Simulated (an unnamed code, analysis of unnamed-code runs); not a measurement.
## Capture and optical transitions at V_H in MgH2 (P4_2/mnm) (+1/0)

How strongly does a change of charge at V_H couple to the lattice of MgH2 (P4_2/mnm)? We take a cell of 216 host atoms with 1 H taken out, with the states relaxed beforehand.

Method: plane-wave PAW DFT, PBEsol; two charge states of a defect supercell on the line between their minima, with what follows for optical transitions and capture, in the unnamed code.

## (1) The starting structure

The cell holds 215 atoms: 72 Mg and 143 H. Cell: a = 16.181 Å, b = 16.181 Å, c = 12.663 Å, α = 54.1°, β = 54.1°, γ = 71.9°. It derives from MgH2 (space group P4_2/mnm). Nearest the centre at fractional (0.315, 0.518, 0.625): Mg108 at 1.91 Å, Mg40 at 1.96 Å, Mg134 at 1.96 Å, H47 at 2.45 Å, H113 at 2.72 Å, H112 at 2.72 Å, H116 at 2.73 Å, H45 at 2.73 Å.

Known beforehand: the electronic dielectric constant, (4.16, 4.16, 4.21), and the static one, (11.89, 11.89, 8.50), from a response run on this crystal (DFPT, PBEsol) at that run's own cell.

The cell's shortest repeat is 12.7 Å.

Found beforehand by place-levels on the two relaxed states: the level (+1/0) lies 2.46 eV above the valence top of a gap of 3.47 eV (PBEsol).

## (2) Charge 0 at its own minimum

This point is the zero of the line: the relaxed structure of the state that holds the electron.

cc1.q0_M1.l0/input.yaml

```yaml
crystal:
  lattice:
    - [0.0, 13.43155546, 9.0232221]
    - [13.43155546, 0.0, 9.0232221]
    - [8.95437031, 8.95437031, 0.0]
  atoms:
    - { symbol: Mg, position: [0.08353112051, 0.08311772675, 0.12473552805] }
    - { symbol: Mg, position: [0.25019267001, 0.24989233871, 0.37467929199] }
[... 9 atom lines left out ...]
    - { symbol: H, position: [0.18476952447, 0.31498718091, 0.12523781707] }
[... 1 atom line left out ...]
    - { symbol: Mg, position: [0.24969491181, 0.25029387401, 0.87470449314] }
[... 9 atom lines left out ...]
    - { symbol: H, position: [0.18483795705, 0.3149858307, 0.62454635697] }
[... 1 atom line left out ...]
    - { symbol: Mg, position: [0.25072751879, 0.58282684296, 0.37540310639] }
[... 11 atom lines left out ...]
    - { symbol: Mg, position: [0.25077321241, 0.58278273161, 0.87374376079] }
[... 1 atom line left out ...]
    - { symbol: Mg, position: [0.16592292163, 0.49880667841, 0.75114891927] }
[... 1 atom line left out ...]
    - { symbol: H, position: [0.16737762006, 0.49846182745, 0.59832310403] }
    - { symbol: H, position: [0.14761176744, 0.35056534606, 0.87605699217] }
[... 1 atom line left out ...]
    - { symbol: H, position: [0.16773802372, 0.49864896354, 0.90197609121] }
    - { symbol: H, position: [0.01798252077, 0.48161991367, 0.87508755649] }
    - { symbol: H, position: [0.18654341291, 0.64699991701, 0.6245799097] }
[... 6 atom lines left out ...]
    - { symbol: H, position: [0.14916735563, 0.68434933861, 0.37546163158] }
[... 5 atom lines left out ...]
    - { symbol: Mg, position: [0.08371435612, 0.74984179117, 0.62458787789] }
[... 5 atom lines left out ...]
    - { symbol: H, position: [0.14920796695, 0.68430975264, 0.87376292692] }
[... 28 atom lines left out ...]
    - { symbol: H, position: [0.51735554543, 0.31620618617, 0.6246620234] }
[... 1 atom line left out ...]
    - { symbol: Mg, position: [0.58327491267, 0.58387083686, 0.37441676887] }
    - { symbol: Mg, position: [0.33336013253, 0.33336882429, -0.00016129099] }
    - { symbol: Mg, position: [0.50017081783, 0.50018854475, 0.24933264869] }
[... 5 atom lines left out ...]
    - { symbol: H, position: [0.49931852329, 0.50131217903, 0.40144844829] }
    - { symbol: H, position: [0.35183898633, 0.48171502321, 0.37332628178] }
    - { symbol: H, position: [0.51849536886, 0.64874627505, 0.12401883545] }
    - { symbol: Mg, position: [0.41565417625, 0.41792392183, 0.62455985135] }
[... 1 atom line left out ...]
    - { symbol: Mg, position: [0.33341098385, 0.33335053897, 0.49955826008] }
    - { symbol: Mg, position: [0.50022645973, 0.50012539533, 0.74958656337] }
    - { symbol: H, position: [0.33213817179, 0.33439621663, 0.8476586332] }
    - { symbol: H, position: [0.49889393325, 0.50103051046, 0.59762089141] }
    - { symbol: H, position: [0.48202621448, 0.35150958391, 0.87389222842] }
[... 1 atom line left out ...]
    - { symbol: H, position: [0.33256760755, 0.33467703354, 0.65148611632] }
[... 1 atom line left out ...]
    - { symbol: H, position: [0.35186632069, 0.48164847826, 0.87591178698] }
    - { symbol: H, position: [0.5185611833, 0.64866857784, 0.6246613276] }
[... 4 atom lines left out ...]
    - { symbol: H, position: [0.33489447662, 0.66588202434, 0.34713045749] }
[... 1 atom line left out ...]
    - { symbol: H, position: [0.48300065464, 0.68589797974, 0.37313133181] }
[... 3 atom lines left out ...]
    - { symbol: H, position: [0.3519871959, 0.81556480683, 0.3740872145] }
[... 3 atom lines left out ...]
    - { symbol: Mg, position: [0.33475579248, 0.6675985986, 0.49800155719] }
[... 5 atom lines left out ...]
    - { symbol: H, position: [0.3351517696, 0.6661966736, 0.65077536631] }
[... 74 atom lines left out ...]
    - { symbol: H, position: [0.85154064668, 0.98203071427, 0.62455055103] }
  host:
    repeats: [3, 3, 2]
    atoms:
      - { symbol: Mg, position: [0.25, 0.25, 0.25] }
      - { symbol: Mg, position: [0.75, 0.75, 0.75] }
      # ... 10 more atoms of the perfect host
basis:
  ecutwfc: 420
  xc_grid: 2
hamiltonian:
  xc: pbesol
kpoints:
  mp_grid: { grid: [1, 1, 1] }
magnetization:
  spin_polarized: true
  initial_magnetization: 1
  spin_locking: { lock_magnetization: hard }
scf:
  occupations: { method: fermi_dirac, width: 0.01 }
  max_iter: 100
output:
  forces: true
  charged_corrections:
    epsilon: [4.16, 4.16, 4.21]
    static_epsilon: [11.89, 11.89, 8.5]
    defect_position: [0.315181, 0.518152, 0.625]
  eigenvalues: true
checkpoint:
  read: "../q0_M1.relax_smeared.run"
  write: "../cc1.q0_M1.l0.run"
  compress: false
  write_wavefunctions: false
  write_every: 100000
```

Launch:

```
> dft run input.yaml --threads 4 --pin off --max-ram 15073MiB --backend cpu --events-out ev --progress --plain --runs-dir out
```

Numbers of over 12 decimals in the logs are rounded to 6 here.

The log of the run:

```text
[... repeated set-up lines and file paths are left out, and long positions are rounded to six places ...]
Engine: dft, aarch64-unknown-linux-gnu
Pseudopotentials: kind: paw
Pseudopotential: Mg, paw, valence charge 10, recommended cutoff 420 eV (normal), Mg.paw
Pseudopotential: H, paw, valence charge 1, recommended cutoff 420 eV (normal), H.paw
Functional definition: PBEsol
  exchange = pbesol_x
  correlation = pbesol_c
Crystal: 215 atoms, lattice volume = 2170.466 Å³
Basis set: ecut = 420 eV, 42383 PW (Γ), exchange–correlation on 240×240×180 points (8 copies of the dense FFT grid, shifted against one another)
Bands: 647, of which v1, the nominal top of the filled ones, is band 432 counted from 1 (431 counted from 0)
Symmetry: 1 space group operations
Space group: P1 (ITA 1), of the structure as read, at distance tolerance 1.3e-4 Å
Magnetic group: BNS 1.1 (UNI 1), of the structure as read, at distance tolerance 1.3e-4 Å
k-points: 1
Non-local potential: Mg, projectors of the file, l = 0: 3, l = 1: 2, l = 2: 1
Non-local potential: H, projectors of the file, l = 0: 2, l = 1: 1
PAW form: soft (Blöchl's): semilocal exchange-correlation on the pseudo side does not see the compensation charge
PAW frozen core: Mg, regenerated for the run's functional, and the local potential with it (the file was generated under x = pbe(κ = 0.804, μ = 0.219515), c = pbe(β = 0.066725))
PAW one-centre angular grid: Mg, 110 points (default); XC on 64 Gauss nodes
PAW one-centre angular grid: H, 110 points (default); XC on 64 Gauss nodes
Initial density: read from a saved state, or passed on in memory by an earlier SCF of this step, an earlier step, the calling program or the single point that the run made first
Starting moments: Σ|m| = 1 μB on 215 of 215 sites; this step starts from the density that it was given
Initial wavefunctions: those read from a saved state, or passed on in memory by an earlier step or the calling program
Functional: x = pbesol(κ = 0.804, μ = 0.123457), c = pbesol(β = 0.046)
SCF iter   1: F=—  HF=-139942.825500 eV  |F-HF|=—  |Δ(HF+E_count)|=         —  Δρ=5.64e-7 (↑5.61e-7 ↓5.64e-7)  dr2=2.06e-8  dr2_m=7.74e-11  M=1.000 μB ∫|m|=1.046 μB  β_m=0.30  ethr=7.55e-12  ⟨swp⟩=5.0  Hψ=3020  notcnv=0
preconditioner: auto → Resta (q_TF=auto, 2.340 Å⁻¹)  ε∞=2.9  [insulator: Δε(μ)=1.484 eV  Ē_g=9.890 eV  σ=0.010 eV  W_gap=1.00  n_scr=458 (ndim 8)  ℏωp=13.5 eV  f_vac=0.000  D(μ)=0.00/eV (n_scr^D=0)  ε∞_Penn≈2.9]
spin=Collinear: Resta preconditioning applied to the charge; magnetization (m = ρ↑ − ρ↓) channel mixes plain (no charge-response kernel on spin).
SCF iter   2: F=-139942.825500 eV  HF=-139942.825500 eV  |F-HF|=7.63e-9  |Δ(HF+E_count)|=   4.95e-9  Δρ=4.15e-7 (↑4.13e-7 ↓4.15e-7)  dr2=1.16e-8  dr2_m=4.75e-11  M=1.000 μB ∫|m|=1.046 μB  ethr=2.39e-12  ⟨swp⟩=2.0  Hψ=2162  notcnv=0
SCF 1 converged in 2 iterations: F = -139942.825500 eV  dr2 = 1.16e-8
  greatest PAW one-centre occupation: 1.000 electrons in one spin orbital (limit 2), on the Mg atom at site 39 (counted from 0), in its partial waves of l = 0
SCF converged after 2 iterations
Magnetization: 1.0000 μB (432.0000 up, 431.0000 down)
Absolute magnetization: 1.0453 μB (∫|ρ↑−ρ↓|, with the PAW one-centre terms)
Spin contamination: 0.0021 ħ² per cell (⟨S²⟩ above its minimum at these occupations)
Per-site moments (μB) at R_I (Å): [(8.701858049491609e-5, 0.794881), (1.7192075044869567e-5, 0.794847), (1.2509674489230725e-5, 0.794995), [... 212 left out ...]
Free energy (F): -139942.825500 eV
Harris-Foulkes:  -139942.825500 eV  (|F-HF|=7.63e-9)
Internal energy: -139942.825500 eV  (E = F + TS)
E sigma→0 (E₀):  -139942.825500 eV
Fermi energy:    4.713295 (↑ 4.908174, ↓ 3.619014) eV
--- Per-component energies (eV) ---
  E_band       = -26858.200086
  E_kinetic    = 7436.997871
  E_local      = -123681.253758  (includes V_loc(G=0)·N_el)
  E_nonlocal   = 7096.338167
  E_hartree    = 44316.504135
  E_xc         = -3355.047515
  E_vxc        = -4360.556984  (∫ρ·V_xc dr)
  E_paw        = -20299.779317  (= ΣΔE_a)
  E_vpaw       = -1982.549683  (= ΣTr[D̂ρ^β])
  E_aug_tail   = -0.184302  (compensation charges beyond the density's cutoff)
  E_ewald      = -51460.638865
  E_core_change = 4.238083  (= ΣΔE_core)
  E_smearing   = -0.000000  (= −TS)
  E_closure    = 0.000000  (closes the sum)
  Σ components = -139942.825500   (vs F -139942.825500, Δ=0.00e0)
--- Forces (eV/Å), atoms counted from 1 ---
  atom   1  Mg     0.00045201    -0.00065036    -0.00271270
  atom   2  Mg    -0.00056103    -0.00067346    -0.00120538
  [... 37 atoms left out ...]
  atom  40  Mg     0.00121455     0.00020915    -0.00232475
  [... 4 atoms left out ...]
  atom  45  H     -0.00273336    -0.00137228    -0.00050498
  [... 1 atom left out ...]
  atom  47  H     -0.00526184     0.00519899     0.00054595
  [... 57 atoms left out ...]
  atom 105  H      0.00249001    -0.00107849    -0.00551557
  [... 2 atoms left out ...]
  atom 108  Mg    -0.00088842     0.00174023     0.00012337
  [... 3 atoms left out ...]
  atom 112  H     -0.00042597    -0.00175972     0.00424149
  atom 113  H      0.00031418    -0.00260557     0.00045564
  [... 2 atoms left out ...]
  atom 116  H      0.00208416    -0.00042333    -0.00161608
  [... 17 atoms left out ...]
  atom 134  Mg     0.00176605    -0.00011510     0.00292798
  [... 5 atoms left out ...]
  atom 140  H     -0.00298598    -0.00148695    -0.00596697
  [... 75 atoms left out ...]
  max |Σ_I F_I| component: 2.82e-5 eV/Å
--- Band table (eV) ---
  k-point 0 ↑: bands = ["-71.3815", "-71.3581", "-71.3570", "-71.2942", [... 639 left out ...] "13.1156", "13.1365", "13.1376", "13.1385"]
  k-point 0 ↓: bands = ["-71.3623", "-71.3402", "-71.3391", "-71.2916", [... 639 left out ...] "13.1404", "13.1421", "13.1448", "13.1484"]
```

The job ended after 48 s (4 threads of Arm Neoverse V2, shared host; peak memory 6.3 GiB; 3.1 min of CPU time).

## (3) Single points along the line

The two minima differ in many coordinates; the straight line between them reduces these to one, along which both energy curves can be drawn. Points beyond both ends test how harmonic the wells are.

Structures on the straight line R(λ) = R₀ + λ (R₁ − R₀), with the centre of mass held: λ = 0 is the minimum of charge 0, λ = 1 that of charge +1. Each run starts from a saved state.

One of them, charge +1, at λ = -0.4:

The input cc1.qp1.lm0.4/input.yaml repeats cc1.q0_M1.l0/input.yaml but for the atoms, which stand at λ = -0.4, and these sections:

```yaml
total_charge: 1
output:
  forces: true
  charged_corrections:
    epsilon: [4.16, 4.16, 4.21]
    static_epsilon: [11.89, 11.89, 8.5]
    defect_position: [0.315181, 0.518152, 0.625]
checkpoint:
  read: "../qp1.relax_smeared.run"
  write: "../cc1.qp1.lm0.4.run"
  compress: false
  write_wavefunctions: false
  write_every: 100000
```

Left out against it: magnetization.

The log of the run:

```text
[...]
Warning: checkpoint.read: the run can stay near the saved state's solution: 215 site(s) moved relative to the saved geometry (max |Δs| = 3.090e-2 fractional); [...]
[...]
Crystal: 215 atoms, lattice volume = 2170.466 Å³
Basis set: ecut = 420 eV, 42383 PW (Γ), exchange–correlation on 240×240×180 points (8 copies of the dense FFT grid, shifted against one another)
[...]
E_corr1          = +0.379458  (monopole, q²α_M/2ε̄L, of the cell on which ε is isotropic)
  F Makov-Payne    = n/a  (the rows are of the electrons' constant alone; dft place-levels tells what screens the charge)
  no potential alignment in this run, which stands beside a crystal: run the host's input off dft write-host-input, and read the two finished runs by dft place-levels (neither reads a slab, a wire or a sheet, whose cell leaves a vacuum)
--- Band table (eV) ---
[...]
[key lines of the parts left out:]
SCF converged after 7 iterations
Free energy (F): -139945.807549 eV
Fermi energy:    2.504738 eV
```

Wall time 51 s (4 threads); peak memory 3.6 GiB.

One of them, charge 0, moment 1, at λ = -0.4:

The input cc1.q0_M1.lm0.4/input.yaml has the atoms of cc1.qp1.lm0.4/input.yaml; these sections differ:

```yaml
magnetization:
  spin_polarized: true
  initial_magnetization: 1
  spin_locking: { lock_magnetization: hard }
checkpoint:
  read: "../q0_M1.relax_smeared.run"
  write: "../cc1.q0_M1.lm0.4.run"
  compress: false
  write_wavefunctions: false
  write_every: 100000
```

Left out against it: total_charge.

The log of the run:

```text
[...]
Crystal: 215 atoms, lattice volume = 2170.466 Å³
Basis set: ecut = 420 eV, 42383 PW (Γ), exchange–correlation on 240×240×180 points (8 copies of the dense FFT grid, shifted against one another)
Bands: 647, of which v1, the nominal top of the filled ones, is band 432 counted from 1 (431 counted from 0)
Symmetry: 1 space group operations
[...]
[... 2 atoms left out ...]
  atom 116  H      0.12958054    -0.01523753     0.13117737
  [... 7 atoms left out ...]
  atom 124  H      0.08174683     0.17632751    -0.10386224
  [... 9 atoms left out ...]
  atom 134  Mg     0.28534596    -0.28179671     0.51782733
  [... 5 atoms left out ...]
  atom 140  H     -0.17809107    -0.07830589    -0.11277688
  [... 75 atoms left out ...]
  max |Σ_I F_I| component: 4.19e-6 eV/Å
--- Band table (eV) ---
[...]
[key lines of the parts left out:]
SCF converged after 7 iterations
Magnetization: 1.0000 μB (432.0000 up, 431.0000 down)
Free energy (F): -139942.668301 eV
Fermi energy:    4.072742 (↑ 4.572252, ↓ 3.318184) eV
```

The job ended after 2.3 min (4 threads; peak memory 6.4 GiB).

Energies over each state's lowest point (eV):

```csv
λ,Q (amu½ Å),charge +1,"charge 0, moment 1"
-0.4,-1.164,1.6217,0.1572
0,0.000,0.8227,0.0000
0.5,1.455,0.2036,0.1969
1,2.910,0.0000,0.6989
1.4,4.074,0.1280,1.1348 *
```

A star marks a point that may lie on another electronic state: levels at the Fermi energy are partly filled, the spin density has changed much against the state's minimum, or the energy drops under the curve of the other points.

The 10 points took 13 min together, 51 s each at the median.

On a common scale the upper curve is charge +1 with an electron at the conduction bottom, so its minimum is set 1.01 eV (gap less level) over that of charge 0.

## (4) The curves put together

Each curve is fitted by a parabola E = ½ Ω² Q² through its own minimum; ħΩ is the phonon energy of the one effective mode and S = relaxation energy / ħΩ its Huang–Rhys factor.

Starred points are left out of the fits.

ΔQ = 2.910 amu½ Å, ΔR = 0.779 Å, so the mode's mass is 13.9 amu. Point groups read at 0.1 Å tolerance: 2 (lower state), 2 (upper state).

```csv
state,ħΩ (meV),relaxation energy (eV),S,largest miss of the parabola (meV)
charge +1,28.6,0.823,28.81,4.2
"charge 0, moment 1",26.5,0.699,26.39,43.5
```

The fit is rough: for the lower state it misses by up to 43 meV, the two points next to the minimum give ħΩ = 29 meV, and relaxation energy and ΔQ alone give 26 meV.

Move from the lower to the upper state's minimum by atom:

```csv
atom,x (Å),y (Å),z (Å),size
Mg108,-0.220,0.219,0.000,0.310
Mg40,0.179,-0.179,-0.154,0.296
Mg134,0.179,-0.178,0.154,0.296
H95,-0.125,0.124,0.000,0.176
H46,0.058,-0.061,-0.154,0.176
H130,0.059,-0.060,0.153,0.175
H105,0.077,-0.050,-0.073,0.117
Mg182,-0.081,0.080,0.022,0.116
H112,0.048,-0.076,0.072,0.115
Mg87,-0.081,0.080,-0.023,0.116
H113,0.045,-0.071,-0.066,0.107
H116,0.071,-0.045,0.066,0.107
```

## (5) Vertical changes of charge, corrected

In an optical transition the ions can't follow, so only the electrons screen the change of charge; place-levels corrects the end points with that in mind.

cc1.vertical.yaml

```yaml
host:
  run: host.point.run
  levels_from: { run: edges.point.run }
states: [qp1.point.run, q0_M1.point.run]
geometry_from:
  qp1.point.run: qp1.relax_smeared.run
  q0_M1.point.run: q0_M1.relax_smeared.run
  host.point.run: host.relax.run
  cc1.qp1.l1.run: qp1.relax_smeared.run
  cc1.q0_M1.l0.run: q0_M1.relax_smeared.run
chemical_potentials:
  H:
    energy: -15.609288
    dataset: "<sha256 of the dataset>"
epsilon: [4.16, 4.16, 4.21]
static_epsilon: [11.89, 11.89, 8.5]
vertical:
  - { from: cc1.qp1.l1.run, to: cc1.q0_M1.l1.run, alignment: { sites: { defect_position: [0.315181, 0.518152, 0.625] } } }
  - { from: cc1.q0_M1.l0.run, to: cc1.qp1.l0.run, alignment: { sites: { defect_position: [0.315181, 0.518152, 0.625] } } }
```

Launch:

```
> dft place-levels cc1.vertical.yaml -- --threads 4 --pin off --max-ram 15073MiB
```

The log of the run:

```text
[...]
(+1/0) 2.460 eV above the valence edge, 1.014 eV under the conduction edge
formation energy of charge +1: -1.099 eV with the Fermi level at the valence edge
formation energy of charge 0: +1.361 eV with the Fermi level at the valence edge
vertical +1 to 0: -0.103 eV against the conduction edge, +3.370 eV against the valence edge
  from vertical[0].from (cc1.qp1.l1.run) to vertical[0].to (cc1.q0_M1.l1.run): correction +0.070 eV (with +0.000 eV of the moments' energy among images, -0.000 omitted), at epsilon [4.16, 4.16, 4.21], the first's at [11.89, 11.89, 8.5]; [...]
  one-particle level at charge +1: +2.955 eV over the valence edge, correction -0.277 eV
  of that level: its mesh has one k-point along a cell vector, or a list of points, so that it can be tenths of an eV off: output.eigenstates.nscf_kmesh removes part of the error, and two divisions an axis in kpoints.mp_grid remove most of it
  one-particle level at charge 0: +3.884 eV over the valence edge, correction +0.418 eV
[...]
charge 0: +0.000 eV for its dipole among its images, +0.000 omitted
  of states[0] (qp1.point.run): how wide its charge is, is not read beside other atoms or cores, and a band state would take no correction. [...]
  of states[1] (q0_M1.point.run): its only k-point is the zone centre, where a defect's energies can be off by tenths of an eV or more: see "From the zone centre to a mesh" in the quickstart; stability_check_not_made
  of vertical[0].from (cc1.qp1.l1.run): its only k-point is the zone centre, where a defect's energies can be off by tenths of an eV or more: see "From the zone centre to a mesh" in the quickstart; [...]
  of vertical[0].to (cc1.q0_M1.l1.run): its only k-point is the zone centre, where a defect's energies can be off by tenths of an eV or more: see "From the zone centre to a mesh" in the quickstart
  of vertical[1].from (cc1.q0_M1.l0.run): its only k-point is the zone centre, where a defect's energies can be off by tenths of an eV or more: see "From the zone centre to a mesh" in the quickstart; stability_check_not_made
  of vertical[1].to (cc1.qp1.l0.run): its only k-point is the zone centre, where a defect's energies can be off by tenths of an eV or more: see "From the zone centre to a mesh" in the quickstart
```

It took 0.59 s on 4 threads.

Vertical changes of charge, corrected (eV). The first two columns give the cost with the electron taken from or given to that edge; the vertical level is the first column, with its sign turned where an electron leaves. One-particle levels count from the valence top, with their correction in brackets; a star marks one that the program finds not clear of the host's bands.

```csv
charges,"cost, electron at the valence top","cost, electron at the conduction bottom",correction,"one-particle level, first charge",second charge
+1 to 0,3.37,-0.10,0.07,2.95 (-0.28),3.88 (+0.42) *
0 to +1,-1.42,2.06,0.36,2.17 (+0.00),0.84 (-0.73)
```

(Continued in part 2 of 2.)

[Logs are printed without paths, hosts, clocks, repeated set-up lines and the standing remarks that a program may print on its own settings, such as how far it seeks lower states.]

[Hosts, paths, dates, database ids (printed as entryN), source tags and the programs' standing remarks are cut or masked in the printed files.]

[For some hosts the program warned that the k-mesh of the response run may be too coarse for force constants and the static dielectric constant; such warnings are not shown here.]
